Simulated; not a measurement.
**KCaF3 (Pm-3m): following an unstable mode**

Which phase does KCaF3 (Pm-3m) fall into along its unstable mode, and how much energy does it gain?

Main program and level: unnamed code; DFT PBEsol, scalar-relativistic, plane waves, PAW; PAW set soft_1.

### 1. Starting point

The structure is cubic, space group Pm-3m (No. 221). The conventional cell has a = 4.407 Å, b = 4.407 Å, c = 4.407 Å, α = 90.00°, β = 90.00°, γ = 90.00°. Nearest to K lie 12 F at 3.12 Å. Nearest to Ca lie 6 F at 2.20 Å. Nearest to F lie 2 Ca at 2.20 Å and 4 K at 3.12 Å. Farther neighbours and most contacts between anions are not listed.

Structure file:

```cif
data_structure
_symmetry_space_group_name_H-M 'Pm-3m'
_symmetry_Int_Tables_number 221
_cell_length_a 4.4070
_cell_length_b 4.4070
_cell_length_c 4.4070
_cell_angle_alpha 90.000
_cell_angle_beta 90.000
_cell_angle_gamma 90.000
_cell_volume 85.59
loop_
_atom_site_label
_atom_site_type_symbol
_atom_site_symmetry_multiplicity
_atom_site_Wyckoff_symbol
_atom_site_fract_x
_atom_site_fract_y
_atom_site_fract_z
_atom_site_occupancy
K1 K 1 b 0.50000 0.50000 0.50000 1
Ca1 Ca 1 a 0.00000 0.00000 0.00000 1
F1 F 3 d 0.00000 0.50000 0.00000 1
```

### 2. Phonons on a q mesh

The cell comes from relaxations at this level that are not shown. Stability and thermal properties need the whole zone. Linear response on a 4×4×4 q mesh gives force constants as far as a supercell of that size would, and the tensors from the zone-centre run are typed in so that the long-range dipole term is interpolated apart.

input.yaml reads:

```yaml
crystal:
  lattice:
    - [4.4069609864, 0.0, 0.0]
    - [0.0, 4.4069609864, 0.0]
    - [0.0, 0.0, 4.4069609864]
  atoms:
    - { symbol: K, position: [0.5, 0.5, 0.5] }
    - { symbol: Ca, position: [0.0, 0.0, 0.0] }
    - { symbol: F, position: [0.0, 0.5, 0.0] }
    - { symbol: F, position: [0.0, 0.0, 0.5] }
    - { symbol: F, position: [0.5, 0.0, 0.0] }
kpoints:
  mp_grid: { grid: [8, 8, 8] }
hamiltonian:
  xc: pbesol
  pseudopotentials: { kind: paw, paw: { folder: soft_1 }, xc_functional: pbe }
scf:
  occupations: { method: fixed }
output:
  eigenvalues: true
phonons:
  method: dfpt
  qmesh: [4, 4, 4]
  temperatures: { t_max: 1000, t_step: 50 }
  qpath:
    path:
      - [[0.0, 0.0, 0.0], [0.0, 0.5, 0.0], [0.5, 0.5, 0.0], [0.0, 0.0, 0.0], [0.5, 0.5, 0.5], [0.0, 0.5, 0.0]]
      - [[0.5, 0.5, 0.5], [0.5, 0.5, 0.0]]
    npoints: 10
  non_analytic_term:
    high_frequency_dielectric_tensor: [[2.0829, 0.0, 0.0], [0.0, 2.0829, 0.0], [0.0, 0.0, 2.0829]]
    born_effective_charges:
      - { species: K, tensor: [[1.1857, 0.0, 0.0], [0.0, 1.1857, 0.0], [0.0, 0.0, 1.1857]] }
      - { species: Ca, tensor: [[2.3294, 0.0, 0.0], [0.0, 2.3294, 0.0], [0.0, 0.0, 2.3294]] }
      - { species: F, tensor: [[-0.9114, 0.0, 0.0], [0.0, -1.6924, 0.0], [0.0, 0.0, -0.9114]] }
      - { species: F, tensor: [[-0.9114, 0.0, 0.0], [0.0, -0.9114, 0.0], [0.0, 0.0, -1.6924]] }
      - { species: F, tensor: [[-1.6924, 0.0, 0.0], [0.0, -0.9114, 0.0], [0.0, 0.0, -0.9114]] }
    source: "zone-centre run at this cell"
```

Launch:

```sh
dft run input.yaml --threads 4 --pin off --max-ram 10240MiB --backend cpu --events-out ev --progress --plain --runs-dir out
```

Numbers of over 12 decimals in the logs are rounded to 6 here.

The log of the run:

```text
Engine: dft, aarch64-unknown-linux-gnu
Pseudopotentials: kind: paw
Pseudopotential: K, paw, valence charge 9, recommended cutoff 420 eV (normal), soft_1/K.paw
Pseudopotential: Ca, paw, valence charge 10, recommended cutoff 420 eV (normal), soft_1/Ca.paw
Pseudopotential: F, paw, valence charge 7, recommended cutoff 420 eV (normal), soft_1/F.paw
Functional definition: PBEsol
  exchange = pbesol_x
  correlation = pbesol_c
Crystal: 5 atoms, lattice volume = 85.589 Å³
Basis set: ecut = 420 eV, 1743 PW (Γ), exchange–correlation on 60×60×60 points (8 copies of the dense FFT grid, shifted against one another)
Bands: 25, of which v1, the nominal top of the filled ones, is band 20 counted from 1 (19 counted from 0)
Symmetry: 48 space group operations
k-points: 35 of 512
Non-local potential: K, projectors of the file, l = 0: 3, l = 1: 2, l = 2: 2
Non-local potential: Ca, projectors of the file, l = 0: 3, l = 1: 2, l = 2: 2
Non-local potential: F, projectors of the file, l = 0: 2, l = 1: 2, l = 2: 1
PAW form: soft (Blöchl's): semilocal exchange-correlation on the pseudo side does not see the compensation charge
PAW frozen core: K, regenerated for the run's functional, and the local potential with it (the file was generated under x = pbe(κ = 0.804, μ = 0.219515), c = pbe(β = 0.066725))
PAW frozen core: Ca, regenerated for the run's functional, and the local potential with it (the file was generated under x = pbe(κ = 0.804, μ = 0.219515), c = pbe(β = 0.066725))
PAW frozen core: F, regenerated for the run's functional, and the local potential with it (the file was generated under x = pbe(κ = 0.804, μ = 0.219515), c = pbe(β = 0.066725))
PAW one-centre angular grid: K, 110 points (default); XC on 64 Gauss nodes
PAW one-centre angular grid: Ca, 110 points (default); XC on 64 Gauss nodes
PAW one-centre angular grid: F, 110 points (default); XC on 64 Gauss nodes
Initial density: superposition of atomic densities (chi_scale 0.1, normalization cell, long waves kept (reshape's long-wave potential 0.01 eV rms))
Initial wavefunctions: pseudopotential atomic-orbital guess
Functional: x = pbesol(κ = 0.804, μ = 0.123457), c = pbesol(β = 0.046)
SCF iter   1: F=—  HF=-5726.667329 eV  |F-HF|=—  |Δ(HF+E_count)|=         —  Δρ=1.82e-1  dr2=2.59e1  ethr=3.10e-3  ⟨swp⟩=6.4  Hψ=4205  notcnv=0  defer=68
preconditioner: auto → Resta (q_TF=auto, 2.403 Å⁻¹)  ε∞=3.5  [insulator: Δε(μ)=3.283 eV  Ē_g=15.368 eV  n_scr=18 (ndim 8)  ℏωp=24.1 eV  f_vac=0.000  ε∞_Penn≈3.5]
SCF iter   2: F=—  HF=-5720.755091 eV  |F-HF|=—  |Δ(HF+E_count)|=    5.91e0  Δρ=8.07e-2  dr2=3.31e0  ethr=3.10e-3  ⟨swp⟩=5.1  Hψ=2720  notcnv=0  defer=73
SCF iter   3: F=—  HF=-5719.978610 eV  |F-HF|=—  |Δ(HF+E_count)|=   7.76e-1  Δρ=2.10e-2  dr2=4.96e-1  ethr=3.10e-3  ⟨swp⟩=2.0  Hψ=1895  notcnv=0  defer=46
SCF iter   4: F=—  HF=-5719.878213 eV  |F-HF|=—  |Δ(HF+E_count)|=   1.00e-1  Δρ=6.59e-3  dr2=4.30e-2  ethr=1.24e-3  ⟨swp⟩=3.1  Hψ=1766  notcnv=0  defer=81
SCF iter   5: F=—  HF=-5719.881655 eV  |F-HF|=—  |Δ(HF+E_count)|=   3.44e-3  Δρ=1.28e-3  dr2=1.23e-3  ethr=1.08e-4  ⟨swp⟩=3.9  Hψ=1783  notcnv=0  defer=99
SCF iter   6: F=—  HF=-5719.882778 eV  |F-HF|=—  |Δ(HF+E_count)|=   1.12e-3  Δρ=3.81e-4  dr2=1.55e-4  ethr=3.08e-6  ⟨swp⟩=3.0  Hψ=1570  notcnv=0  defer=100
SCF iter   7: F=—  HF=-5719.882923 eV  |F-HF|=—  |Δ(HF+E_count)|=   1.45e-4  Δρ=6.39e-5  dr2=7.02e-6  ethr=3.87e-7  ⟨swp⟩=2.3  Hψ=1495  notcnv=0  defer=96
SCF iter   8: F=—  HF=-5719.882931 eV  |F-HF|=—  |Δ(HF+E_count)|=   8.39e-6  Δρ=2.40e-5  dr2=5.54e-7  ethr=1.75e-8  ⟨swp⟩=2.1  Hψ=1306  notcnv=0  defer=84
SCF iter   9: F=—  HF=-5719.882933 eV  |F-HF|=—  |Δ(HF+E_count)|=   1.50e-6  Δρ=3.44e-6  dr2=1.37e-8  ethr=1.39e-9  ⟨swp⟩=2.3  Hψ=1423  notcnv=0  defer=75
SCF iter  10: F=—  HF=-5719.882933 eV  |F-HF|=—  |Δ(HF+E_count)|=   3.78e-9  Δρ=5.71e-7  dr2=2.01e-10  ethr=3.42e-11  ⟨swp⟩=2.1  Hψ=1404  notcnv=0  defer=75
SCF iter  11: F=-5719.882933 eV  HF=-5719.882933 eV  |F-HF|=1.64e-11  |Δ(HF+E_count)|=  1.65e-10  Δρ=8.22e-8  dr2=5.50e-12  ethr=1.00e-12  ⟨swp⟩=11.7  Hψ=6868  notcnv=0
SCF 1 converged in 11 iterations: F = -5719.882933 eV  dr2 = 5.50e-12
  greatest PAW one-centre occupation: 0.996 electrons in one spin orbital (limit 2), on the Ca atom at site 1 (counted from 0), in its partial waves of l = 0
NSCF: frozen V_eff on 35 k-points
NSCF: frozen V_eff on 125 k-points
DFPT response loops at q = (0, 0, 0) (fractional): preconditioner auto → none (the input reference at scf.mixing.eps_inf says where Resta's filter doesn't serve); β = 0.50; Broyden in place of MSR1
NSCF: frozen V_eff on 400 k-points
DFPT response loops at q = (0, 0, 0.25) (fractional): mixed as the last ones told, above
NSCF: frozen V_eff on 250 k-points
DFPT response loops at q = (0, 0, -0.5) (fractional): preconditioner auto → Resta (q_TF=auto, 2.403 Å⁻¹)  ε∞=3.1 (no band partly filled); β = 1.00, the filter's whole step (`scf.mixing.beta` (0.50) is not read by the response loops at its default; to damp them type it under 1.00, their step now; it binds the ground state too); Broyden in place of MSR1
NSCF: frozen V_eff on 640 k-points
DFPT response loops at q = (0, 0.25, 0.25) (fractional): preconditioner auto → none (the input reference at scf.mixing.eps_inf says where Resta's filter doesn't serve); β = 0.50; Broyden in place of MSR1
NSCF: frozen V_eff on 400 k-points
DFPT response loops at q = (0, 0.25, -0.5) (fractional): preconditioner auto → Resta (q_TF=auto, 2.403 Å⁻¹)  ε∞=3.1 (no band partly filled); β = 1.00, the filter's whole step (`scf.mixing.beta` (0.50) is not read by the response loops at its default; to damp them type it under 1.00, their step now; it binds the ground state too); Broyden in place of MSR1
NSCF: frozen V_eff on 250 k-points
DFPT response loops at q = (0, -0.5, -0.5) (fractional): preconditioner auto → none (the input reference at scf.mixing.eps_inf says where Resta's filter doesn't serve); β = 0.50; Broyden in place of MSR1
NSCF: frozen V_eff on 1024 k-points
DFPT response loops at q = (0.25, 0.25, 0.25) (fractional): mixed as the last ones told, above
NSCF: frozen V_eff on 640 k-points
DFPT response loops at q = (0.25, 0.25, -0.5) (fractional): mixed as the last ones told, above
NSCF: frozen V_eff on 400 k-points
DFPT response loops at q = (0.25, -0.5, -0.5) (fractional): mixed as the last ones told, above
NSCF: frozen V_eff on 250 k-points
DFPT response loops at q = (-0.5, -0.5, -0.5) (fractional): mixed as the last ones told, above
SCF converged after 11 iterations
Free energy (F): -5719.882933 eV
Harris-Foulkes:  -5719.882933 eV  (|F-HF|=1.64e-11)
Internal energy: -5719.882933 eV  (E = F + TS)
E sigma→0 (E₀):  -5719.882933 eV
Fermi energy:    1.423916 eV
--- Per-component energies (eV) ---
  E_band       = -350.270959
  E_kinetic    = 1103.340892
  E_local      = -3196.046423  (includes V_loc(G=0)·N_el)
  E_nonlocal   = 367.025000
  E_hartree    = 1156.988376
  E_xc         = -490.258991
  E_vxc        = -618.862908  (∫ρ·V_xc dr)
  E_paw        = -2199.687867  (= ΣΔE_a)
  E_vpaw       = -319.706325  (= ΣTr[D̂ρ^β])
  E_aug_tail   = 0.002063  (compensation charges beyond the density's cutoff)
  E_ewald      = -2461.599992
  E_core_change = 0.354008  (= ΣΔE_core)
  E_smearing   = -0.000000  (= −TS)
  E_closure    = -0.000000  (closes the sum)
  Σ components = -5719.882933   (vs F -5719.882933, Δ=0.00e0)
--- Band table (eV; the first three rows and the last of 35) ---
  k-point 0: bands = [... 16 lower, 1.0102, 1.2757, 1.2757, 1.2757, 7.6805, 10.4088, 10.4088, 10.4088, ... 1 higher]
  k-point 1: bands = [... 16 lower, 0.9899, 1.1175, 1.2618, 1.2618, 7.8914, 10.4578, 10.5179, 10.5179, ... 1 higher]
  k-point 2: bands = [... 16 lower, 0.9094, 0.9406, 1.2337, 1.2337, 8.4583, 10.5878, 10.8021, 10.8021, ... 1 higher]
  k-point 34: bands = [... 16 lower, 0.0638, 1.4239, 1.4239, 1.4239, 11.2484, 11.2484, 11.2484, 11.7269, ... 1 higher]
--- Phonons (Γ-DFPT): 4 representative perturbations + reference (Σ response iterations 12) ---
  ASR residual: 8.750e-4 → 0.000e0 eV/Å²; symmetrization residual: 3.369e-6 eV/Å²
  ASR residual per site (eV/Å²): 9.91e-6 2.48e-4 8.75e-4 8.75e-4 8.75e-4
  Γ frequencies (cm⁻¹): -49.39 -49.39 -49.39 0.00 0.00 0.00 55.48 55.48 55.48 181.35 181.35 181.35 421.48 421.48 421.48
--- Phonons (arbitrary-q DFPT): 10 irreducible q on the 4×4×4 mesh ---
  q = [0.0000, 0.0000, 0.0000] (star 1, of the zone-centre solve; hermiticity 7.23e-7, symmetrization 4.96e-13): -49.39 -49.39 -49.39 0.00 0.00 0.00 55.48 55.48 55.48 181.35 181.35 181.35 421.48 421.48 421.48
  q = [0.0000, 0.0000, 0.2500] (star 6, 9 solved perturbations in 1560 linear systems a pass and spin channel, the states on 200 of 512 k-point pairs; hermiticity 5.03e-7, symmetrization 1.13e-13): -42.83 -42.83 29.55 29.55 67.63 78.45 78.45 89.96 135.57 171.41 171.41 269.54 421.24 421.24 490.22
  q = [0.0000, 0.0000, -0.5000] (star 3, 9 solved perturbations in 975 linear systems a pass and spin channel, the states on 125 of 512 k-point pairs; hermiticity 5.65e-7, symmetrization 2.90e-13): -32.84 -32.84 27.24 27.24 77.66 109.94 109.94 110.57 147.69 154.48 154.48 348.49 421.00 421.00 448.67
  q = [0.0000, 0.2500, 0.2500] (star 12, 9 solved perturbations in 2460 linear systems a pass and spin channel, the states on 320 of 512 k-point pairs; hermiticity 4.41e-7, symmetrization 7.20e-14): -58.47 -32.18 -31.57 49.12 62.81 79.91 98.14 114.86 153.04 162.11 243.63 265.75 409.06 421.00 493.92
  q = [0.0000, 0.2500, -0.5000] (star 12, 15 solved perturbations on 200 of 512 k-point pairs; hermiticity 5.66e-7, symmetrization 1.54e-14): -69.07 -33.60 -6.95 15.13 65.40 104.86 111.34 124.16 146.11 179.92 240.63 334.27 398.52 420.76 473.33
  q = [0.0000, -0.5000, -0.5000] (star 3, 9 solved perturbations in 975 linear systems a pass and spin channel, the states on 125 of 512 k-point pairs; hermiticity 4.18e-7, symmetrization 4.63e-14): -95.79 -52.31 -52.31 35.20 98.23 98.23 128.50 128.50 130.35 203.02 319.45 319.45 383.57 420.52 470.01
  q = [0.2500, 0.2500, 0.2500] (star 8, 4 solved perturbations in 1376 linear systems a pass and spin channel, the states on 512 of 512 k-point pairs; hermiticity 3.26e-7, symmetrization 2.45e-13): -55.38 -52.41 -52.41 24.92 24.92 61.10 144.35 144.35 157.74 235.34 235.34 261.92 408.80 408.80 499.07
  q = [0.2500, 0.2500, -0.5000] (star 12, 9 solved perturbations in 2460 linear systems a pass and spin channel, the states on 320 of 512 k-point pairs; hermiticity 3.50e-7, symmetrization 1.81e-13): -72.51 -63.92 -40.88 -29.86 17.76 50.19 148.43 169.95 181.91 223.74 240.26 323.35 394.54 408.54 487.48
  q = [0.2500, -0.5000, -0.5000] (star 6, 9 solved perturbations in 1560 linear systems a pass and spin channel, the states on 200 of 512 k-point pairs; hermiticity 3.40e-7, symmetrization 5.96e-14): -96.42 -68.70 -68.70 -7.20 -7.20 15.87 174.28 174.28 199.63 221.51 311.60 311.60 383.43 402.37 485.47
  q = [-0.5000, -0.5000, -0.5000] (star 1, 4 solved perturbations in 350 linear systems a pass and spin channel, the states on 125 of 512 k-point pairs; hermiticity 5.34e-7, symmetrization 3.28e-13): -97.05 -97.05 -97.05 -30.19 -30.19 -30.19 196.69 196.69 196.69 302.76 302.76 302.76 383.29 383.29 486.25
  sum rule: each row above includes the acoustic sum rule's correction from the zone centre's row sums; it moved no ω² by more than (3.54 cm⁻¹)²
  mesh force constants: q→R imaginary residual 8.38e-19; ASR residual 8.750e-4 → 0.000e0 eV/Å²; symmetrization residual 8.882e-15 eV/Å²
  interpolated dispersion: 63 rows × 15 modes
  density of states and harmonic sums: on the 16×16×16 q-mesh, interpolated from the force constants of a 4×4×4 supercell (with the dipole–dipole term of supplied tensors)
  largest difference from the sums on the solved wave vectors: F 1.50e-2 eV, S 2.55e-5 and C_V 1.04e-5 eV/K
  zero-point energy: 0.161539 eV/cell   skipped modes (ω ≤ 0): 532, of them read as no rigid motion or as one in doubt: 529 (3.206e0 modes/cell left out, lowest -97.05 cm⁻¹)   left out of the sums: 2.14e-1 of the cell's modes: C_V's classical limit lies that fraction below 3 k_B per atom; for a crystal, a wire or a layer, F and S can be off by more, and a phonons.interpolated_qmesh denser along its periods is the remedy for the sampling
```

Run time: 12 min. Hardware: 4 threads of Arm Neoverse V1, shared host; peak memory 2.5 GiB.

This step gave:

```
gap on the k-mesh                                       : 6.257 eV
volume per atom                                         : 17.12 Å³
sum-rule residual before enforcement                    : 8.75e-4 eV/Å²
lowest frequency on the path                            : -97.05 cm⁻¹
point group                                             : m-3m
highest frequency on the path or at a solved wavevector : 511.1 cm⁻¹
highest optical mode at the zone centre (no LO-TO term) : 421.5 cm⁻¹
lowest optical zone-centre mode                         : -49.39 cm⁻¹
lowest mode on the q mesh (acoustic modes at Γ apart)   : -97.05 cm⁻¹
```

Frequencies (cm⁻¹) solved at each irreducible wavevector; negative means imaginary. Frequencies by wavevector, by row:

```tsv
q in reciprocal lattice units	star	mode 1	mode 2	mode 3	mode 4	mode 13	mode 14	mode 15
0 0 0	1	-49.4	-49.4	-49.4	0	421.5	421.5	421.5
0 0 0.25	6	-42.8	-42.8	29.6	29.6	421.2	421.2	490.2
0 0 -0.5	3	-32.8	-32.8	27.2	27.2	421	421	448.7
0 0.25 0.25	12	-58.5	-32.2	-31.6	49.1	409.1	421	493.9
0 0.25 -0.5	12	-69.1	-33.6	-7	15.1	398.5	420.8	473.3
0 -0.5 -0.5	3	-95.8	-52.3	-52.3	35.2	383.6	420.5	470
0.25 0.25 0.25	8	-55.4	-52.4	-52.4	24.9	408.8	408.8	499.1
0.25 0.25 -0.5	12	-72.5	-63.9	-40.9	-29.9	394.5	408.5	487.5
0.25 -0.5 -0.5	6	-96.4	-68.7	-68.7	-7.2	383.4	402.4	485.5
-0.5 -0.5 -0.5	1	-97	-97	-97	-30.2	383.3	383.3	486.2
```

Interpolated from a 4×4×4 q mesh, with the LO-TO term (at Γ the limit along the path; where Γ stands inside the path, tables give the limit on arrival). Phonon branches along the path, in cm⁻¹:

```tsv
point	branch 1	branch 2	branch 3	branch 4	branch 12	branch 13	branch 14	branch 15
Γ	-49	-49	0	0	219	422	422	511
halfway	-43	-43	30	30	270	421	421	490
X	-33	-33	27	27	348	421	421	449
halfway	-69	-34	-7	15	334	398	421	473
M	-96	-52	-52	35	319	384	420	470
halfway	-58	-32	-32	49	266	409	421	494
Γ	-49	-49	0	0	219	422	422	511
halfway	-55	-52	-52	25	262	409	409	499
R	-97	-97	-97	-30	303	383	383	486
halfway	-72	-64	-41	-30	323	394	408	488
X	-33	-33	27	27	348	421	421	449
jump to R	-97	-97	-97	-30	303	383	383	486
halfway	-96	-69	-69	-7	312	383	402	486
M	-96	-52	-52	35	319	384	420	470
```

Symmetry leaves 10 wavevectors to solve. The lowest mode among them, the acoustic zeros apart, lies at q = (-0.5, -0.5, -0.5) and is imaginary, 97.0i cm⁻¹, so the energy falls along it.

### 3. The mode frozen in, largest atomic shift 0 Å

The mode followed lies at q = (-0.5, -0.5, -0.5) with frequency 97.0i cm⁻¹ and is 3-fold degenerate, the softest among the wavevectors solved. At small amplitude the distorted cell has space group no. 140 by a symmetry search on the positions. The undistorted cell that holds it gives the zero of energy on the same k mesh.

System of this step: KCaF3. Symmetry: Pm-3m, No. 221, cubic system. Conventional cell: a = 4.407 Å, b = 4.407 Å, c = 4.407 Å, α = 90.00°, β = 90.00°, γ = 90.00°. K has 12 F at 3.12 Å nearest. Nearest to Ca lie 6 F at 2.20 Å. Nearest to F lie 2 Ca at 2.20 Å and 4 K at 3.12 Å. Farther neighbours and most contacts between anions are not listed.

input.yaml reads:

```yaml
crystal:
  lattice:
    - [4.4069609864, 4.4069609864, 0.0]
    - [4.4069609864, 0.0, 4.4069609864]
    - [4.4069609864, 0.0, -4.4069609864]
  atoms:
    - { symbol: K, position: [0.5, 0.25, 0.75] }
    - { symbol: K, position: [0.5, 0.75, 0.25] }
    - { symbol: Ca, position: [0.0, 0.0, 0.0] }
    - { symbol: Ca, position: [0.0, 0.5, 0.5] }
    - { symbol: F, position: [0.5, 0.75, 0.75] }
    - { symbol: F, position: [0.5, 0.25, 0.25] }
    - { symbol: F, position: [0.0, 0.25, 0.75] }
    - { symbol: F, position: [0.0, 0.75, 0.25] }
    - { symbol: F, position: [0.0, 0.25, 0.25] }
    - { symbol: F, position: [0.0, 0.75, 0.75] }
kpoints:
  mp_grid: { grid: [6, 6, 6] }
hamiltonian:
  xc: pbesol
  pseudopotentials: { kind: paw, paw: { folder: soft_1 }, xc_functional: pbe }
scf:
  occupations: { method: gaussian, width: 0.02 }
output:
  forces: true
  stress: true
  eigenvalues: true
```

The log of the run:

```text
[...]
Crystal: 10 atoms, lattice volume = 171.178 Å³
Basis set: ecut = 420 eV, 3383 PW (Γ), exchange–correlation on 90×90×90 points (8 copies of the dense FFT grid, shifted against one another)
Bands: 50, of which v1, the nominal top of the filled ones, is band 40 counted from 1 (39 counted from 0)
Symmetry: 96 space group operations
[...]
k-points: 16 of 216
[...]
k-point 0: bands = [... 36 lower, 1.2757, 1.4240, 1.4240, 1.4240, 7.6806, 10.4087, 10.4087, 10.4087, ... 5 higher]
  k-point 1: bands = [... 36 lower, 1.2164, 1.3742, 1.3742, 1.3951, 7.9603, 10.5020, 10.5020, 10.5755, ... 5 higher]
  k-point 2: bands = [... 36 lower, 1.1185, 1.2539, 1.2539, 1.3172, 8.6980, 10.6380, 10.7455, 10.7455, ... 5 higher]
  k-point 15: bands = [... 36 lower, 1.0534, 1.1205, 1.1548, 1.3396, 10.0476, 10.5743, 10.6342, 10.8845, ... 5 higher]
[key lines of the parts left out:]
SCF converged after 9 iterations
Free energy (F): -11439.765690 eV
Fermi energy:    4.552329 eV
P = ⅓ Tr σ = -0.0022 GPa (-0.022 kbar)
```

Elapsed: 3 s, on 4 threads; peak memory 0.55 GiB.

This step gave:

- pressure: -0.002238 GPa
- energy from the undistorted cell: 0 meV/atom

At this level the gap is 6.26 eV on the k-mesh of the self-consistent run, which can miss the band edges.

(Continued in part 2 of 3.)

[Logs are printed without paths, hosts, clocks, repeated set-up lines and the standing remarks that a program may print on its own settings, such as how far it seeks lower states.]

[Hosts, paths, dates, database ids (printed as entryN), source tags and the programs' standing remarks are cut or masked in the printed files.]
